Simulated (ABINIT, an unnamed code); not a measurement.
## CaO (P6_3/mmc): G0W0 on several meshes in ABINIT

How does the mesh move the gap of CaO (P6_3/mmc)?

Program: ABINIT 10.8.3. Level of theory: LDA and many-body steps on it, plane waves. Results are calculated unless marked as measured.

This is a report of a sequence of runs, with most program output left out.

**1. Set-up**

The structure is hexagonal, space group P6_3/mmc (No. 194). Conventional cell: a = 3.992 Å, b = 3.992 Å, c = 4.785 Å, α = 90.00°, β = 90.00°, γ = 120.00°. Nearest to Ca lie 5 O at 2.30 to 2.39 Å. O has 5 Ca at 2.30 to 2.39 Å nearest. Farther neighbours and most contacts between anions are not listed.

Structure file:

```cif
data_structure
_symmetry_space_group_name_H-M 'P6_3/mmc'
_symmetry_Int_Tables_number 194
_cell_length_a 3.9920
_cell_length_b 3.9920
_cell_length_c 4.7848
_cell_angle_alpha 90.000
_cell_angle_beta 90.000
_cell_angle_gamma 120.000
_cell_volume 66.03
loop_
_atom_site_label
_atom_site_type_symbol
_atom_site_symmetry_multiplicity
_atom_site_Wyckoff_symbol
_atom_site_fract_x
_atom_site_fract_y
_atom_site_fract_z
_atom_site_occupancy
Ca1 Ca 2 d 0.33333 0.66667 0.75000 1
O1 O 2 c 0.33333 0.66667 0.25000 1
```

The cell and positions are those that the Materials Project relaxed with its own functionals (PBE, PBE+U or r2SCAN), kept fixed. This is not the form that CaO usually takes at ambient conditions.

**2. Empty states on the mesh, 3×3×2 mesh, 131 bands**

This step: ABINIT 10.8.3; DFT, LDA, plane waves, norm-conserving pseudopotentials.

The sums over transitions need many empty states on a uniform mesh; this step solves for them.

File run.abi:

```
acell 3*1.0 Angstrom
rprim 
  3.991975824494 -0.000000000024 0.000000000000
  -1.995987912227 3.457152475317 0.000000000000
  0.000000000000 0.000000000000 4.784840010000
ntypat 2
znucl 20 8
natom 4
typat 1 1 2 2
xred 
  0.333333333333 0.666666666667 0.750000000000
  0.666666666667 0.333333333333 0.250000000000
  0.333333333333 0.666666666667 0.250000000000
  0.666666666667 0.333333333333 0.750000000000
pp_dirpath "pseudos"
pseudos "Ca.upf, O.upf"
ecut 36
ngkpt 3 3 2
nshiftk 1
shiftk 0 0 0
kptopt 1
chksymbreak 0
irdden 1
istwfk *1
nband 131
prtvol 0
optdriver 6
gwr_task "HDIAGO"
paral_kgb 0
occopt 1
indata_prefix "in"
outdata_prefix "out"
tmpdata_prefix "tmp"
```

Run with:

```console
> OMP_NUM_THREADS=1 mpirun -n 4 abinit run.abi > log
```

Run time: 2.3 min. Hardware: 4 MPI ranks of Arm Neoverse V2, shared host; peak memory 4.8 GiB; 9 min of CPU time.

Numbers from this step:

```yaml
gap: 3.023 eV
k_of_the_valence_top: 0, 0, 0
k_of_the_conduction_bottom: 0, 0, 0
least_direct_gap: 3.023 eV
k_points_computed: 6
lowest_point_of_the_top_converged_band_above_the_valence_top: 69.7005 eV
```

On this mesh the gap is 3.023 eV.

The density comes from a self-consistent run that is not shown.

**3. Screening, 3×3×2 mesh, 59 bands, screening to 114.3 eV**

The RPA dielectric matrix is built and inverted for each q.

This step: RPA screening on LDA, plane waves, norm-conserving pseudopotentials.

run.abi: that of step 2 with these lines changed.

```diff
@@ -22,10 +22,11 @@
 chksymbreak 0
-irdden 1
 istwfk *1
-nband 131
-prtvol 0
-optdriver 6
-gwr_task "HDIAGO"
-paral_kgb 0
 occopt 1
+irdwfk 1
+optdriver 3
+nband 59
+ecuteps 4.2
+inclvkb 2
+awtr 1
+symchi 1
 indata_prefix "in"
```

Elapsed: 8.1 s, on 4 MPI ranks; peak memory 0.6 GiB; 32 s of CPU time.

This step gave:

* ε∞ with local fields, on this mesh, along the program's q direction: 3.448
* the same without local fields: 3.834
* plasma frequency: 25.85 eV
* plane waves in the screening matrix: 177

Local fields lower ε∞ by 10 %. On a Γ-centred mesh this coarse the value itself is usually too large, while a short band sum pulls it down.

**4. 3×3×2**

The self-energy is evaluated for the states that the input lists, and the levels follow from it, in one-shot runs by the linearised quasiparticle equation.

This step: G0W0 on LDA, plane waves, norm-conserving pseudopotentials.

run.abi: that of step 3 with these lines changed.

```diff
@@ -25,8 +25,15 @@
 irdwfk 1
-optdriver 3
+optdriver 4
 nband 59
+gwcalctyp 0
+ecutsigx 36
+symsigma 1
+nkptgw 1
+kptgw 
+  0.0000000000 0.0000000000 0.0000000000
+bdgw 
+  15 19
 ecuteps 4.2
-inclvkb 2
-awtr 1
-symchi 1
+irdscr 1
+ppmodel 1
 indata_prefix "in"
```

Run time: 2.8 s. Hardware: 4 MPI ranks; peak memory 0.14 GiB.

Numbers from this step:

- G0W0 gap on the points computed: 4.544 eV
- starting gap on the mesh: 3.023 eV
- k of the valence top: 0, 0, 0
- k of the conduction bottom: 0, 0, 0
- Z at the valence top: 0.783
- Z at the conduction bottom: 0.853
- least direct G0W0 gap on the computed points: 4.544 eV

The gap on the mesh goes from 3.02 eV to 4.54 eV, a correction of +1.52 eV.

**5. Empty states on the mesh, 3×3×4 mesh, 63 bands**

This step: DFT, LDA, plane waves, norm-conserving pseudopotentials.

run.abi: that of step 4 with these lines changed.

```diff
@@ -17,3 +17,3 @@
 ecut 36
-ngkpt 3 3 2
+ngkpt 3 3 4
 nshiftk 1
@@ -22,18 +22,10 @@
 chksymbreak 0
+iscf -2
+irdden 1
 istwfk *1
-occopt 1
-irdwfk 1
-optdriver 4
-nband 59
-gwcalctyp 0
-ecutsigx 36
-symsigma 1
-nkptgw 1
-kptgw 
-  0.0000000000 0.0000000000 0.0000000000
-bdgw 
-  15 19
-ecuteps 4.2
-irdscr 1
-ppmodel 1
+nband 63
+nbdbuf 4
+tolwfr 1e-09
+nstep 60
+prtvol 0
 indata_prefix "in"
```

Wall time 22 s (4 MPI ranks); peak memory 0.3 GiB; 87 s of CPU time.

Numbers from this step:

```yaml
gap: 3.023 eV
k_of_the_valence_top: 0, 0, 0
k_of_the_conduction_bottom: 0, 0, 0
least_direct_gap: 3.023 eV
k_points_computed: 9
lowest_point_of_the_top_converged_band_above_the_valence_top: 35.18 eV
```

On this mesh the gap is 3.023 eV.

**6. Screening, 3×3×4 mesh, 59 bands, screening to 114.3 eV**

This step: RPA screening on LDA, plane waves, norm-conserving pseudopotentials.

run.abi: that of step 5 with these lines changed.

```diff
@@ -22,10 +22,11 @@
 chksymbreak 0
-iscf -2
-irdden 1
 istwfk *1
-nband 63
-nbdbuf 4
-tolwfr 1e-09
-nstep 60
-prtvol 0
+occopt 1
+irdwfk 1
+optdriver 3
+nband 59
+ecuteps 4.2
+inclvkb 2
+awtr 1
+symchi 1
 indata_prefix "in"
```

Run time: 16 s. Hardware: 4 MPI ranks; peak memory 0.73 GiB.

Numbers from this step:

```
ε∞ with local fields, on this mesh, along the program's q direction : 3.264
the same without local fields                                       : 3.64
plasma frequency                                                    : 25.85 eV
plane waves in the screening matrix                                 : 177
```

**7. 3×3×4**

This step: G0W0 on LDA, plane waves, norm-conserving pseudopotentials.

run.abi: that of step 6 with these lines changed.

```diff
@@ -25,8 +25,15 @@
 irdwfk 1
-optdriver 3
+optdriver 4
 nband 59
+gwcalctyp 0
+ecutsigx 36
+symsigma 1
+nkptgw 1
+kptgw 
+  0.0000000000 0.0000000000 0.0000000000
+bdgw 
+  15 19
 ecuteps 4.2
-inclvkb 2
-awtr 1
-symchi 1
+irdscr 1
+ppmodel 1
 indata_prefix "in"
```

Wall time 3.2 s (4 MPI ranks); peak memory 0.65 GiB; 13 s of CPU time.

Numbers from this step:

```yaml
g0w0_gap_on_the_points_computed: 4.524 eV
starting_gap_on_the_mesh: 3.023 eV
k_of_the_valence_top: 0, 0, 0
k_of_the_conduction_bottom: 0, 0, 0
z_at_the_valence_top: 0.786
z_at_the_conduction_bottom: 0.855
least_direct_g0w0_gap_on_the_computed_points: 4.524 eV
```

Against G0W0 in ABINIT (3×3×2 mesh, 59 bands, screening to 114.3 eV, Godby-Needs plasmon pole), the gap moves by −0.020 eV.

**8. The runs together**

Times are wall times on 4 MPI ranks of Arm Neoverse V2, shared host, good to a factor of about two. A run's time includes the screening step that it read.

```csv
run,mesh,bands,screening cutoff (eV),DFT gap (eV),gap on the mesh (eV),direct (eV),ε∞ used,time
3×3×2,3×3×2,59,114.3,3.023,4.544,4.544,3.45,11 s
3×3×4,3×3×4,59,114.3,3.023,4.524,4.524,3.26,19 s
```

**9. Results**

| Quantity | Value |
| --- | --- |
| 3×3×2 | 4.544 eV |
| 3×3×4 | 4.524 eV |
| known limits | not at the basis limit; coarse k mesh |

3×3×4: −0.020 eV against 3×3×2. Bands and cutoff are finite, so the gap is not at the basis limit. The miss can reach some tenths of an eV and take either sign; the mesh is an error of its own. In the G0W0 runs levels were corrected at 1 k point alone, so a gap called «on the mesh» is the least over those, and an edge elsewhere would be missed. The 3×3×2 mesh is coarse for this cell, which bears on the long-range parts of exchange and screening.

[Paths, hosts, dates, memory and timing lines, banners, echoed tables and standing remarks are left out of the program output.]

[Logs are printed without paths, hosts, clocks, repeated set-up lines and the standing remarks that a program may print on its own settings, such as how far it seeks lower states.]

[Runs of the session that timed out or met a known fault of the program may be left out.]

[Hosts, paths, dates, database ids (printed as entryN), source tags and the programs' standing remarks are cut or masked in the printed files.]

[G0W0 gaps are taken among the corrected bands and points alone; a level outside them can change the order at an edge.]

[Where the unnamed code stands beside ABINIT at settings called matched, ABINIT's density can come from a denser mesh and the files from another edition; pairs whose starting gaps differed by over 0.03 eV were left out, so agreement reads better than it is.]
